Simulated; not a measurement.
# Charge state −2 of Mg_Si in SiC (F-43m)

Aim: the structure, spin and electronic states of Mg_Si in SiC (F-43m) with charge −2. The model is a cell of 54 host atoms with 1 Si taken out and 1 Mg put in.

Method: plane-wave PAW DFT, r2SCAN; relaxation and single points of a defect supercell at fixed charge in a uniform background.

**1. The starting structure**

The cell holds 54 atoms: 26 Si, 27 C and 1 Mg. Its edges and angles: a = 9.242 Å, b = 9.242 Å, c = 9.242 Å, α = 60.0°, β = 60.0°, γ = 60.0°. It derives from SiC (space group F-43m). Nearest the centre at fractional (0.333, 0.667, 0.667): Mg35 at 0.00 Å, C30 at 1.89 Å, C34 at 1.89 Å, C36 at 1.89 Å, C18 at 1.89 Å, Si25 at 3.08 Å, Si23 at 3.08 Å, Si13 at 3.08 Å. The cell carries charge −2.

As a file:

```xyz
54
Lattice="0.0000 6.5349 6.5349 6.5349 0.0000 6.5349 6.5349 6.5349 0.0000" Properties=species:S:1:pos:R:3 pbc="T T T"
Si    0.0000    0.0000    0.0000
C     1.0891    1.0891    1.0891
Si    2.1783    2.1783    0.0000
C     3.2674    3.2674    1.0891
Si    4.3566    4.3566    0.0000
C     5.4457    5.4457    1.0891
Si    2.1783    0.0000    2.1783
C     3.2674    1.0891    3.2674
Si    4.3566    2.1783    2.1783
C     5.4457    3.2674    3.2674
Si    6.5349    4.3566    2.1783
C     7.6240    5.4457    3.2674
Si    4.3566    0.0000    4.3566
C     5.4457    1.0891    5.4457
Si    6.5349    2.1783    4.3566
C     7.6240    3.2674    5.4457
Si    8.7132    4.3566    4.3566
C     9.8023    5.4457    5.4457
Si    0.0000    2.1783    2.1783
C     1.0891    3.2674    3.2674
Si    2.1783    4.3566    2.1783
C     3.2674    5.4457    3.2674
Si    4.3566    6.5349    2.1783
C     5.4457    7.6240    3.2674
Si    2.1783    2.1783    4.3566
C     3.2674    3.2674    5.4457
Si    4.3566    4.3566    4.3566
C     5.4457    5.4457    5.4457
Si    6.5349    6.5349    4.3566
C     7.6240    7.6240    5.4457
Si    4.3566    2.1783    6.5349
C     5.4457    3.2674    7.6240
Si    6.5349    4.3566    6.5349
C     7.6240    5.4457    7.6240
Mg    8.7132    6.5349    6.5349
C     9.8023    7.6240    7.6240
Si    0.0000    4.3566    4.3566
C     1.0891    5.4457    5.4457
Si    2.1783    6.5349    4.3566
C     3.2674    7.6240    5.4457
Si    4.3566    8.7132    4.3566
C     5.4457    9.8023    5.4457
Si    2.1783    4.3566    6.5349
C     3.2674    5.4457    7.6240
Si    4.3566    6.5349    6.5349
C     5.4457    7.6240    7.6240
Si    6.5349    8.7132    6.5349
C     7.6240    9.8023    7.6240
Si    4.3566    4.3566    8.7132
C     5.4457    5.4457    9.8023
Si    6.5349    6.5349    8.7132
C     7.6240    7.6240    9.8023
Si    8.7132    8.7132    8.7132
C     9.8023    9.8023    9.8023
```

Screening for the image-charge correction: ε∞ = 7.06, ε0 = 10.43, computed on the host (DFPT, PBEsol, on the r2SCAN cell), and a cell off the functional's own equilibrium shifts the ionic part.

The cell's shortest repeat is 9.2 Å.

**2. Geometry, r2SCAN**

Each atom starts 0.05 Å or so off its site in a random direction: a symmetric start keeps its symmetry, and would miss off-centre moves and Jahn–Teller distortions. Forces are taken on a 2×2×2 shifted mesh. The cell holds 2 electrons more than the neutral one, with a uniform background that keeps it neutral on the whole.

Input file qm2.relax/input.yaml:

```yaml
crystal:
  lattice:
    - [0.0, 2.17829624, 2.17829624]
    - [2.17829624, 0.0, 2.17829624]
    - [2.17829624, 2.17829624, 0.0]
  atoms:
    - { symbol: Si, position: [0.0, 0.0, 0.0] }
    - { symbol: C, position: [0.25, 0.25, 0.25] }
  supercell: [3, 3, 3]
  defects: [{ substitution: { at: 34, symbol: Mg } }]
total_charge: -2
basis:
  ecutwfc: 500
  xc_grid: 2
hamiltonian:
  xc: r2scan
  pseudopotentials: { kind: paw, paw: { folder: soft_1 } }
kpoints:
  mp_grid: { grid: [2, 2, 2], shift: [0.5, 0.5, 0.5] }
scf:
  occupations: { method: fixed }
  max_iter: 80
output:
  forces: true
  charged_corrections: { epsilon: 7.06, static_epsilon: 10.43 }
relax:
  f_tol: 0.02
  max_steps: 80
  random_displacement: { amplitude: 0.05, seed: 660 }
checkpoint:
  write: "../qm2.relax.run"
  compress: false
  write_wavefunctions: true
  write_every: 100000
```

Command:

```bash
$ dft run input.yaml --threads 4 --pin off --max-ram 7536MiB --backend cpu --events-out ev --progress --plain --runs-dir out
```

Numbers of over 12 decimals in the logs are rounded to 6 here.

What it wrote:

```text
[... repeated set-up lines and file paths are left out, and long positions are rounded to six places ...]
Engine: dft, aarch64-unknown-linux-gnu
Pseudopotentials: kind: paw
Pseudopotential: Si, paw, valence charge 4, recommended cutoff 500 eV (meta_gga), soft_1/Si.paw
Pseudopotential: C, paw, valence charge 4, recommended cutoff 500 eV (meta_gga), soft_1/C.paw
Pseudopotential: Mg, paw, valence charge 10, recommended cutoff 500 eV (meta_gga), soft_1/Mg.paw
Functional definition: r2SCAN
  parameter k0 = 0.174
  parameter k1 = 0.065
  parameter a1 = 4.9479
  exchange = r2scan_x(k0 = k0, k1 = k1, a1 = a1)
  correlation = r2scan_c
Crystal: 54 atoms, lattice volume = 558.142 Å³
Basis set: ecut = 500 eV, 14163 PW (Γ), exchange–correlation on 144×144×144 points (8 copies of the dense FFT grid, shifted against one another)
Bands: 166, of which v1, the nominal top of the filled ones, is band 112 counted from 1 (111 counted from 0)
Symmetry: 1 space group operations
k-points: 4 of 8 (time reversal used)
Non-local potential: Si, projectors of the file, l = 0: 2, l = 1: 2, l = 2: 1
Non-local potential: C, projectors of the file, l = 0: 2, l = 1: 2, l = 2: 1
Non-local potential: Mg, projectors of the file, l = 0: 3, l = 1: 2, l = 2: 1
PAW form: soft (Blöchl's): semilocal exchange-correlation on the pseudo side does not see the compensation charge
PAW frozen core: Si, regenerated for the run's functional (the file was generated under x = pbe(κ = 0.804, μ = 0.219515), c = pbe(β = 0.066725))
PAW frozen core: C, regenerated for the run's functional (the file was generated under x = pbe(κ = 0.804, μ = 0.219515), c = pbe(β = 0.066725))
PAW frozen core: Mg, regenerated for the run's functional (the file was generated under x = pbe(κ = 0.804, μ = 0.219515), c = pbe(β = 0.066725))
PAW one-centre angular grid: Si, 302 points (default); XC on 160 Gauss nodes
PAW one-centre angular grid: C, 302 points (default); XC on 219 of its mesh's 2255 points in the sphere
PAW one-centre angular grid: Mg, 302 points (default); XC on 224 Gauss nodes
Initial density: superposition of atomic densities (chi_scale 0.1, normalization cell, long waves kept (reshape's long-wave potential 0.15 eV rms))
Initial wavefunctions: pseudopotential atomic-orbital guess
Functional: x = r2scan, c = r2scan; τ floored in thin density (d = 2e-4 eV/Å³)
SCF iter   1: F=—  HF=-25355.950111 eV  |F-HF|=—  |Δ(HF+E_count)|=         —  Δρ=1.32e-1  dr2=1.28e2  dr2_τ=1.42e1  ethr=3.10e-3  ⟨swp⟩=5.0  Hψ=2296  notcnv=0  defer=204
preconditioner: auto → Resta (q_TF=auto, 2.343 Å⁻¹)  ε∞=3.9  [insulator: Δε(μ)=3.535 eV  Ē_g=13.574 eV  n_scr=112 (ndim 8)  ℏωp=23.1 eV  f_vac=0.000  ε∞_Penn≈3.9]
SCF iter   2: F=—  HF=-25324.813051 eV  |F-HF|=—  |Δ(HF+E_count)|=    3.11e1  Δρ=4.92e-2  dr2=1.33e1  dr2_τ=1.43e0  ethr=3.10e-3  ⟨swp⟩=4.0  Hψ=1644  notcnv=0  defer=193
SCF iter   3: F=—  HF=-25325.374339 eV  |F-HF|=—  |Δ(HF+E_count)|=   5.61e-1  Δρ=1.87e-2  dr2=1.32e0  dr2_τ=4.91e-2  ethr=3.10e-3  ⟨swp⟩=2.0  Hψ=1050  notcnv=0  defer=204
SCF iter   4: F=—  HF=-25325.629293 eV  |F-HF|=—  |Δ(HF+E_count)|=   2.55e-1  Δρ=2.02e-3  dr2=1.79e-2  dr2_τ=2.98e-3  ethr=5.91e-4  ⟨swp⟩=3.0  Hψ=919  notcnv=0  defer=204
SCF iter   5: F=—  HF=-25325.630888 eV  |F-HF|=—  |Δ(HF+E_count)|=   1.59e-3  Δρ=5.06e-4  dr2=1.43e-3  dr2_τ=1.53e-4  ethr=8.01e-6  ⟨swp⟩=3.0  Hψ=833  notcnv=0  defer=208
SCF iter   6: F=—  HF=-25325.630922 eV  |F-HF|=—  |Δ(HF+E_count)|=   3.36e-5  Δρ=1.59e-4  dr2=1.74e-4  dr2_τ=1.64e-5  ethr=6.37e-7  ⟨swp⟩=2.0  Hψ=1004  notcnv=0  defer=208
SCF iter   7: F=-25325.630915 eV  HF=-25325.630913 eV  |F-HF|=1.83e-6  |Δ(HF+E_count)|=   8.75e-6  Δρ=3.88e-5  dr2=5.96e-6  dr2_τ=3.73e-7  ethr=4.46e-9  ⟨swp⟩=4.0  Hψ=2513  notcnv=0
SCF 1 converged in 7 iterations: F = -25325.630915 eV  dr2 = 5.96e-6
  greatest PAW one-centre occupation: 1.000 electrons in one spin orbital (limit 2), on the Mg atom at site 34 (counted from 0), in its partial waves of l = 0
relax step   1: F+E_penalty+E_count = -25325.63091486 eV  Δ(F+E_penalty+E_count) = +0.000e0 eV  max|allowed force component| = 3.953e0 eV/Å  Δτ_max = 0.0000 Å  (7 SCF iters, dr2 threshold 1.00e-5 eV, accepted)
[... the SCF cycles and remarks between the steps are left out from here to the last step ...]
relax step   2: F+E_penalty+E_count = -25328.25856518 eV  Δ(F+E_penalty+E_count) = -2.628e0 eV  max|allowed force component| = 1.752e0 eV/Å  Δτ_max = 0.1148 Å  (5 SCF iters, dr2 threshold 1.00e-4 eV, accepted)
relax step   3: F+E_penalty+E_count = -25329.02231563 eV  Δ(F+E_penalty+E_count) = -7.638e-1 eV  max|allowed force component| = 8.850e-2 eV/Å  Δτ_max = 0.0819 Å  (5 SCF iters, dr2 threshold 1.00e-4 eV, accepted)
relax step   4: F+E_penalty+E_count = -25329.02509473 eV  Δ(F+E_penalty+E_count) = -2.779e-3 eV  max|allowed force component| = 5.703e-2 eV/Å  Δτ_max = 0.0077 Å  (5 SCF iters, dr2 threshold 4.90e-7 eV, accepted)
SCF iter   1: F=—  HF=-25329.026146 eV  |F-HF|=—  |Δ(HF+E_count)|=         —  Δρ=1.84e-4  dr2=2.54e-4  dr2_τ=3.70e-5  ethr=9.69e-7  ⟨swp⟩=5.0  Hψ=1302  notcnv=0  defer=208
SCF iter   2: F=—  HF=-25329.026136 eV  |F-HF|=—  |Δ(HF+E_count)|=   1.00e-5  Δρ=1.06e-4  dr2=8.27e-5  dr2_τ=6.87e-7  ethr=1.14e-7  ⟨swp⟩=3.0  Hψ=1046  notcnv=0  defer=208
SCF iter   3: F=—  HF=-25329.025897 eV  |F-HF|=—  |Δ(HF+E_count)|=   2.39e-4  Δρ=1.72e-5  dr2=2.14e-6  dr2_τ=1.45e-7  ethr=3.69e-8  ⟨swp⟩=2.0  Hψ=828  notcnv=0  defer=192
SCF iter   4: F=—  HF=-25329.025897 eV  |F-HF|=—  |Δ(HF+E_count)|=   2.32e-7  Δρ=4.75e-6  dr2=1.22e-7  dr2_τ=9.05e-9  ethr=9.55e-10  ⟨swp⟩=2.0  Hψ=898  notcnv=0  defer=192
SCF iter   5: F=-25329.025897 eV  HF=-25329.025897 eV  |F-HF|=4.51e-9  |Δ(HF+E_count)|=   3.94e-8  Δρ=1.61e-6  dr2=1.44e-8  dr2_τ=2.13e-9  ethr=4.46e-11  ⟨swp⟩=4.0  Hψ=1922  notcnv=0
SCF 5 converged in 5 iterations: F = -25329.025897 eV  dr2 = 1.44e-8
relax step   5: F+E_penalty+E_count = -25329.02589746 eV  Δ(F+E_penalty+E_count) = -8.027e-4 eV  max|allowed force component| = 1.813e-3 eV/Å  Δτ_max = 0.0019 Å  (5 SCF iters, accepted)
NSCF: frozen V_eff on 4 k-points
the band table was solved once a step of the walk had ended and its energy, with any forces and stress, was formed, with the checks that follow a solve (3869 applications of the Hamiltonian). They found nothing against the state; [...]
iter 1 solved again at ethr=6.43e-12 eV; its pass at ethr=3.10e-3 eV (dr2=1.44e-8 eV) is discarded
SCF iter   1: F=—  HF=-25329.025897 eV  |F-HF|=—  |Δ(HF+E_count)|=         —  Δρ=1.61e-6  dr2=1.44e-8  dr2_τ=2.13e-9  ethr=6.43e-12  ⟨swp⟩=1.0  Hψ=1844  notcnv=0
SCF iter   2: F=-25329.025897 eV  HF=-25329.025897 eV  |F-HF|=9.97e-10  |Δ(HF+E_count)|=  4.66e-10  Δρ=7.21e-7  dr2=2.46e-9  dr2_τ=1.60e-10  ethr=6.43e-12  ⟨swp⟩=3.0  Hψ=1529  notcnv=0
SCF 6 converged in 2 iterations: F = -25329.025897 eV  dr2 = 2.46e-9
NSCF: frozen V_eff on 4 k-points
the band table was solved once a step of the walk had ended and its energy, with any forces and stress, was formed, with the checks that follow a solve (2474 applications of the Hamiltonian). They found nothing against the state; [...]
SCF converged after 2 iterations
Free energy (F): -25329.025897 eV
Harris-Foulkes:  -25329.025897 eV  (|F-HF|=9.97e-10)
Internal energy: -25329.025897 eV  (E = F + TS)
E sigma→0 (E₀):  -25329.025897 eV
Fermi energy:    9.950587 eV
--- Per-component energies (eV) ---
  E_band       = 380.988458
  E_kinetic    = 3686.361107
  E_local      = -4427.984066  (includes V_loc(G=0)·N_el)
  E_nonlocal   = 1370.269735
  E_hartree    = 1556.101664
  E_xc         = -2736.460618
  E_vxc        = -3201.463243  (∫ρ·V_xc dr)
  E_paw        = -16524.626190  (= ΣΔE_a)
  E_vpaw       = -308.280015  (= ΣTr[D̂ρ^β])
  E_aug_tail   = 0.000372  (compensation charges beyond the density's cutoff)
  E_vtau       = 149.881257  (kinetic-family band-sum trace: ∫τ·v_τ [+ j·A + Jᵃ·Aᵃ] dr)
  E_ewald      = -8250.005538
  E_core_change = -2.682364  (= ΣΔE_core)
  E_smearing   = -0.000000  (= −TS)
  E_closure    = -0.000000  (closes the sum)
  E_deformation_potential = -36.125820  (in the stress; not in F)
  Σ components = -25329.025897   (vs F -25329.025897, Δ=0.00e0)
--- Forces (eV/Å), atoms counted from 1 ---
  atom   1  Si     0.00004115    -0.00022797     0.00023396
  atom   2  C      0.00015482    -0.00028690    -0.00017430
  [... 2 atoms left out ...]
  atom   5  Si     0.00026027    -0.00036124     0.00004952
  [... 7 atoms left out ...]
  atom  13  Si     0.00039227     0.00046207    -0.00030460
  [... 4 atoms left out ...]
  atom  18  C     -0.00102952    -0.00068186    -0.00026645
  [... 4 atoms left out ...]
  atom  23  Si     0.00065413     0.00061440     0.00054408
  [... 6 atoms left out ...]
  atom  30  C     -0.00043739    -0.00074552    -0.00035733
  atom  31  Si     0.00043134     0.00046285    -0.00003435
  [... 2 atoms left out ...]
  atom  34  C     -0.00103190    -0.00054016    -0.00040524
  atom  35  Mg     0.00184357     0.00110391     0.00079070
  atom  36  C     -0.00101565    -0.00110745    -0.00033236
  [... 16 atoms left out ...]
  atom  53  Si     0.00072138     0.00061897     0.00047145
  [... 1 atom left out ...]
  max |Σ_I F_I| component: 2.37e-3 eV/Å
--- Charged-cell corrections in eV (Makov–Payne, q = -2.000 e, ε = 10.430) ---
  F (periodic)     = -25329.025897  (uncorrected; the corrections below are reported, never added to it)
  E_corr1          = +0.968625  (monopole, q²α_M/2εL)
  F Makov-Payne    = -25328.057273  (F + E_corr1; no measured alignment; for a localised charge, not one spread in a band: unchecked)
  no potential alignment in this run, which stands beside a crystal: run the host's input off dft write-host-input, and read the two finished runs by dft place-levels (neither reads a slab, a wire or a sheet, whose cell leaves a vacuum)
--- Band table (eV) ---
  k-point 0: bands = ["-65.6849", "-30.8059", "-30.8048", "-30.8048", [... 158 left out ...] "18.1735", "18.2437", "18.3682", "18.5022"]
  k-point 1: bands = ["-65.6849", "-30.8059", "-30.8048", "-30.8048", [... 158 left out ...] "17.9702", "18.0497", "18.1459", "18.2839"]
  [... further k-points left out ...]
--- Relaxed structure (5 steps of the walk, 5 accepted, 0 SCFs on fresh bases) ---
  F+E_penalty+E_count = -25329.02589746 eV   max|allowed force component| = 1.813e-3 eV/Å
  atoms:
    - { symbol: Si, position: [0.001456, -0.001992, -0.000758] }
    - { symbol: C, position: [0.084172, 0.082024, 0.083258] }
    [... 2 atoms left out ...]
    - { symbol: Si, position: [-0.000208, -0.005015, 0.668945] }
    [... 7 atoms left out ...]
    - { symbol: Si, position: [-0.000212, 0.667710, -0.003781] }
    [... 4 atoms left out ...]
    - { symbol: C, position: [0.062645, 0.755870, 0.757107] }
    [... 4 atoms left out ...]
    - { symbol: Si, position: [0.336456, -0.005038, 0.668916] }
    [... 6 atoms left out ...]
    - { symbol: C, position: [0.424648, 0.393859, 0.757108] }
    - { symbol: Si, position: [0.336457, 0.667686, -0.003804] }
    [... 2 atoms left out ...]
    - { symbol: C, position: [0.424640, 0.755871, 0.395107] }
    - { symbol: Mg, position: [0.334092, 0.665293, 0.666544] }
    - { symbol: C, position: [0.424614, 0.755843, 0.757080] }
    [... 16 atoms left out ...]
    - { symbol: Si, position: [0.663732, 0.667685, 0.668918] }
    [... 1 atom left out ...]
```

Wall time 2.1 min (4 threads of Arm Neoverse V1, shared host); peak memory 2.8 GiB.

Relaxation path:

| step | energy less that of the first step (eV) | largest force component (eV/Å) |
| --- | --- | --- |
| 1 | 0.0000 | 3.9529 |
| 2 | -2.6276 | 1.7521 |
| 3 | -3.3914 | 0.0885 |
| 4 | -3.3942 | 0.0570 |
| 5 | -3.3950 | 0.0018 |

The atoms that moved most (Å, from the sites as typed, ahead of the random displacement, the mean shift of all atoms taken out):

| atom | dx | dy | dz | length |
| --- | --- | --- | --- | --- |
| C30 | -0.094 | 0.094 | -0.094 | 0.162 |
| C18 | 0.094 | -0.093 | -0.093 | 0.162 |
| C34 | -0.093 | -0.093 | 0.094 | 0.162 |
| C36 | 0.093 | 0.093 | 0.093 | 0.162 |
| Si17 | 0.031 | 0.009 | 0.009 | 0.033 |
| Si29 | 0.009 | 0.031 | 0.009 | 0.033 |
| Si33 | 0.009 | 0.009 | 0.031 | 0.033 |
| Si25 | -0.031 | -0.009 | 0.009 | 0.033 |

The largest force component ends at 0.0018 eV/Å, within the tolerance of 0.02 eV/Å. The energy fell by 3.39 eV, counted from the randomly displaced start.

Neighbours of Mg35 at the end:

| atom | distance (Å) |
| --- | --- |
| C30 | 2.048 |
| C34 | 2.048 |
| C18 | 2.048 |
| C36 | 2.050 |
| Si29 | 3.067 |
| Si33 | 3.067 |
| Si17 | 3.068 |
| Si47 | 3.068 |
| Si25 | 3.068 |
| Si51 | 3.068 |
| Si13 | 3.068 |
| Si21 | 3.068 |
| Si5 | 3.068 |
| Si53 | 3.069 |
| Si31 | 3.069 |
| Si23 | 3.069 |

[end of part 1 of 2]

[Logs are printed without paths, hosts, clocks, repeated set-up lines and the standing remarks that a program may print on its own settings, such as how far it seeks lower states.]

[Hosts, paths, dates, database ids (printed as entryN), source tags and the programs' standing remarks are cut or masked in the printed files.]

[A defect's name tells the site on which it was built; relaxed atoms can leave that site.]

[For some hosts the program warned that the k-mesh of the response run may be too coarse for force constants and the static dielectric constant; such warnings are not shown here.]
